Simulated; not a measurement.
### How EuAgSeF absorbs and reflects light

Symmetry: P4/nmm, No. 129, tetragonal system. The conventional cell has a = 4.154 Å, b = 4.154 Å, c = 9.218 Å, α = 90.00°, β = 90.00°, γ = 90.00°. Nearest to Eu lie 4 F at 2.51 Å and 4 Se at 3.25 Å. Nearest to Ag lie 4 Se at 2.76 Å and 4 Ag at 2.94 Å. Nearest to Se lie 4 Ag at 2.76 Å and 4 Eu at 3.25 Å. Nearest to F lie 4 Eu at 2.51 Å. Farther neighbours and most contacts between anions are not listed.

| Item | Value |
| --- | --- |
| method | DFT, PBE, plane-wave PAW, default files, scalar-relativistic, independent-particle optical response without local fields |
| program | unnamed code |
| settings | response mesh 6×6×4, line width 0.15 eV, cutoff 420 eV, Fermi-Dirac occupations, smearing width 0.05 eV, collinear spin, starting moments 7 7 0 0 0 0 0 0 μB |
| cost | 1 run, 43 min in all on 4 threads of Intel Xeon at 2.50GHz (Skylake/Cascade Lake), shared host (the runs of this entry) |
| notes | The run is spin-polarised, with a total moment of 13.93 μB a cell (absolute 14.06). The program’s warnings: optics band completion and optics on partly filled bands. The Fermi-Dirac width of 0.05 eV acts as an electron temperature of 580 K in the carriers’ term. The carriers’ part of the response depends strongly on the k-mesh. Open f shells are treated without a Hubbard term, which puts f bands too near the Fermi level. Spin-orbit coupling is left out although heavy atoms are present. The magnetic state comes from one start and need not be the lowest. |
| main peak of the optical conductivity above 1 eV, first axis | 4.57 eV |
| Drude plasma energy, first axis | 1.15 eV |

At this level (PBE, independent particles) EuAgSeF is a metal with a Drude plasma energy of 1.1 eV along x, 1.1 eV along y and 0.8 eV along z; it reflects 23 % at 550 nm for E ∥ x. Along x the bare Drude plasma energy is 1.1 eV; Re ε first rises through zero at 0.37 eV, far lower, because interband transitions screen the carriers. Im ε is 6.6 there, so the loss peak at that energy is weak.

[Hosts, paths, dates, database ids (printed as entryN), source tags and the programs' standing remarks are cut or masked in the printed files.]
